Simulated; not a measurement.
# O_i (4-fold void) in LiTaO3 (R3c), charge −2, part 2 of 2

Aim: the structure, spin and electronic states of O_i (4-fold void) in LiTaO3 (R3c) with charge −2. The model is a cell of 80 host atoms with 1 O put in.

Plane-wave PAW DFT, PBEsol; relaxation and single points of a defect supercell at fixed charge in a uniform background.

So far: The structure; Relaxing the atoms, PBEsol.

## Step 3: Levels and charges at this geometry

Level of this step: plane-wave PAW DFT, PBEsol; single point of a charged defect supercell on the structure relaxed with PBEsol.

The relaxed structure is kept and the sampling changed to a 2×2×2 shifted mesh. This run also reports how far each state near the gap is spread.

The sampling is now a 2×2×2 shifted mesh.

qm2.point/input.yaml

```yaml
crystal:
  checkpoint: "../qm2.relax.run"
  host: checkpoint
total_charge: -2
basis:
  ecutwfc: 420
  xc_grid: 2
hamiltonian:
  xc: pbesol
kpoints:
  mp_grid: { grid: [2, 2, 2], shift: [0.5, 0.5, 0.5] }
scf:
  occupations: { method: fermi_dirac, width: 0.01 }
  max_iter: 60
output:
  forces: true
  eigenvalues: true
  charged_corrections:
    epsilon: [5.06, 5.06, 5.17]
    static_epsilon: [42.66, 42.66, 37.55]
    defect_position: [0.37181, 0.285581, 0.319469]
  eigenstates: { localisation: true }
  populations: true
checkpoint:
  read: "../qm2.relax.run"
  write: "../qm2.point.run"
  compress: false
  write_wavefunctions: false
  write_every: 100000
```

Started as:

```
> dft run input.yaml --threads 4 --pin off --max-ram 14131MiB --backend cpu --events-out ev --progress --plain --runs-dir out
```

Numbers of over 12 decimals in the logs are rounded to 6 here.

What it wrote:

```text
[...]
crystal.checkpoint: the structure is that of <dir>, a `relax` run, at its step 21: its result, under pbesol at a charge of -2 e; 81 atoms read, 0 with a starting moment; crystal.structure_sha256 for this input is
[...]
Crystal: 81 atoms, lattice volume = 840.170 Å³
Basis set: ecut = 420 eV, 16399 PW (Γ), exchange–correlation on 150×150×150 points (8 copies of the dense FFT grid, shifted against one another)
Bands: 357, of which v1, the nominal top of the filled ones, is band 276 counted from 1 (275 counted from 0)
Symmetry: 1 space group operations
[...]
k-points: 4 of 8 (time reversal used)
[...]
Stability of the state it starts from, as read at its close in the unpolarized treatment: not read negative (Ritz values of 1 − χ₀K, real part plus size of imaginary part, from 1.1 to 1.3, by its mixing steps under no symmetry)
[...]
iter 1 solved again at ethr=5.91e-7 eV; its pass at ethr=3.10e-3 eV (dr2=3.26e-3 eV) is discarded
[...]
SCF iter   6: F=-187708.357363 eV  HF=-187708.357363 eV  |F-HF|=2.78e-8  |Δ(HF+E_count)|=   1.80e-7  Δρ=3.02e-6  dr2=9.24e-8  ethr=1.81e-11  ⟨swp⟩=5.5  Hψ=6029  notcnv=0
SCF 1 converged in 6 iterations: F = -187708.357363 eV  dr2 = 9.24e-8
[...]
SCF converged after 6 iterations
Free energy (F): -187708.357363 eV
[...]
Internal energy: -187708.357363 eV  (E = F + TS)
E sigma→0 (E₀):  -187708.357363 eV
Fermi energy:    10.210128 eV
[...]
--- Forces (eV/Å), atoms counted from 1 ---
  atom   1  Li     0.00072418    -0.00193803     0.00976858
  atom   2  Li    -0.00282567     0.00210990     0.00010544
  [... 1 atom left out ...]
  atom   4  Ta     0.02950704    -0.03447712    -0.06695096
  atom   5  O     -0.00855910    -0.00736773     0.02628115
  [... 3 atoms left out ...]
  atom   9  O     -0.01547662     0.00302942     0.03862069
  atom  10  O      0.00426387    -0.02182200    -0.00306496
  [... 12 atoms left out ...]
  atom  23  Ta     0.02520115     0.00897785    -0.05836858
  [... 3 atoms left out ...]
  atom  27  O     -0.01480451     0.00216270     0.04278303
  [... 13 atoms left out ...]
  atom  41  Li    -0.00974179     0.00946965     0.01991869
  [... 6 atoms left out ...]
  atom  48  O     -0.00999952     0.01124783    -0.00935834
  [... 32 atoms left out ...]
  atom  81  O     -0.01288141     0.01612586     0.00819232
  max |Σ_I F_I| component: 1.82e-4 eV/Å
[...]
F Makov-Payne    = n/a  (the rows are of the electrons' constant alone; dft place-levels tells what screens the charge)
[...]
--- Band table (eV) ---
[...]
[... further k-points left out ...]
--- Löwdin populations: 81 sites ---
  site symbol       q [e]
     0     Li      2.2861
     1     Li      2.2894
  [... 1 atom left out ...]
     3     Ta     11.3545
     4      O      6.7672
  [... 3 atoms left out ...]
     8      O      6.7501
     9      O      6.7807
  [... 12 atoms left out ...]
    22     Ta     11.3693
  [... 3 atoms left out ...]
    26      O      6.7468
  [... 13 atoms left out ...]
    40     Li      2.2878
  [... 6 atoms left out ...]
    47      O      6.7191
  [... 32 atoms left out ...]
    80      O      6.7313
  spilling = 0.005479 (of n_electrons = 552.000000)
```

It took 1.8 min on 4 threads of Arm Neoverse V1, shared host; peak memory 5.3 GiB.

Under PBEsol at a 2×2×2 shifted mesh the largest force component on this structure is 0.14 eV/Å, so it isn't at rest in these settings.

From eigenstates.tsv, first k-point; energies on the run's zero. The participation number counts the atoms that a state is spread over, of 81; bands count from 0.

| spin | band | energy (eV) | occupation | participation | largest share on | share |
| --- | --- | --- | --- | --- | --- | --- |
| both | 270 | 7.772 | 2.00 | 40.0 | O48 | 0.05 |
| both | 271 | 7.810 | 2.00 | 21.5 | O76 | 0.15 |
| both | 272 | 7.871 | 2.00 | 19.9 | O8 | 0.11 |
| both | 273 | 8.007 | 2.00 | 16.3 | O76 | 0.14 |
| both | 274 | 8.418 | 2.00 | 7.5 | O48 | 0.27 |
| both | 275 | 8.747 | 2.00 | 4.9 | O81 | 0.34 |
| both | 276 | 11.662 | 0.00 | 23.0 | Ta3 | 0.09 |
| both | 277 | 11.678 | 0.00 | 27.0 | Ta73 | 0.07 |
| both | 278 | 11.761 | 0.00 | 22.5 | Ta64 | 0.10 |
| both | 279 | 11.803 | 0.00 | 26.4 | Ta54 | 0.07 |
| both | 280 | 11.902 | 0.00 | 31.7 | Ta13 | 0.07 |

Under PBEsol at the first k-point of a 2×2×2 shifted mesh, the highest filled state is spread over 5 of 81 atoms, and the lowest empty one, 2.91 eV above it, is spread over 23 of 81 atoms.

Löwdin populations of the atoms near the centre, and their excess over far atoms of the same element, which can also hold differences between inequivalent host sites (the log counts sites from 0):

| atom | distance from the centre (Å) | electrons | excess |
| --- | --- | --- | --- |
| O81 | 0.52 | 6.731 | -0.015 |
| Li2 | 1.69 | 2.289 | 0.004 |
| Ta4 | 1.92 | 11.354 | -0.010 |
| O5 | 2.29 | 6.767 | 0.021 |
| O9 | 2.37 | 6.750 | 0.004 |
| Ta23 | 2.42 | 11.369 | 0.005 |
| O10 | 2.42 | 6.781 | 0.034 |
| O27 | 2.47 | 6.747 | 0.000 |

From the caveats of place-levels on the PBEsol run of this state at a 2×2×2 shifted mesh, each cut to its opening words:

- charge −2: it parts from the run at its places by a charge that spreads by about 2.3 Å along one vector (1.5 Å or more is wide), by its potential at epsilon [5.06, 5.06, [...]
- charge −2: its alignment with the host at atomic sites is doubtful: the mean over the far sites moves by -0.1412 eV from their farther parts to their nearer, more than [...]
- charge −2: its sublattices stand up to 0.0511 Å off the host's, which by the two runs' forces adds about -0.01 eV to its energy against the host's, and moves the band [...]
- charge −2: its displacements don't fall off away from the defect: farther atoms stand 0.067 Å off the host's places

## Step 4: What came out

| Item | Value |
| --- | --- |
| charge | −2 |
| total moment | none, the run has no spin polarisation |
| energy gained in the first finished relaxation of this state as set up | 9.15 eV, from the start as set up |
| largest displacement from the places given at the start | 0.74 Å |
| neighbours of O81 | Li 1.94, Ta 1.99, Ta 2.00, Li 2.19, O 2.25, O 2.25 Å |
| highest filled state at the first k-point | spread over 5 of 81 atoms |
| lowest empty state at the first k-point | 2.91 eV above it, spread over 23 of 81 atoms |

**Reading.** At charge −2 the cell relaxes by 9.15 eV from its start (a figure that depends in part on that start) in its first finished relaxation; after the last one (PBEsol) atoms stand up to 0.74 Å from the places given at the start; at the first k-point the highest filled state is spread over 5 of 81 atoms and the lowest empty one lies 2.91 eV above it. place-levels (PBEsol) holds charge −2 at 0 μB (lowest) and 2 μB (2.51 eV over the lowest), and puts (−1/−2) at 1.42 eV (no change of the lowest state) above the valence top, with a gap of 3.85 eV. The energy fell by 9.149 eV from the randomly displaced start; against the sites as typed, O48 ends farthest off, by 0.74 Å, once the mean shift is taken out. Against a neutral run at the same places, place-levels reads the difference in charge as wide (2.29 Å where it is widest against the cell, wide from 1.47 Å); the carrier so read can be that of either run. What this leaves open: PBEsol makes the gap too small and tends to spread out bound carriers; spin–orbit coupling, which can matter with heavy atoms, is left out; force components of up to 0.14 eV/Å remain in a run at the final settings.

[Logs are printed without paths, hosts, clocks, repeated set-up lines and the standing remarks that a program may print on its own settings, such as how far it seeks lower states.]

[Hosts, paths, dates, database ids (printed as entryN), source tags and the programs' standing remarks are cut or masked in the printed files.]

[A defect's name tells the site on which it was built; relaxed atoms can leave that site.]

[For some hosts the program warned that the k-mesh of the response run may be too coarse for force constants and the static dielectric constant; such warnings are not shown here.]
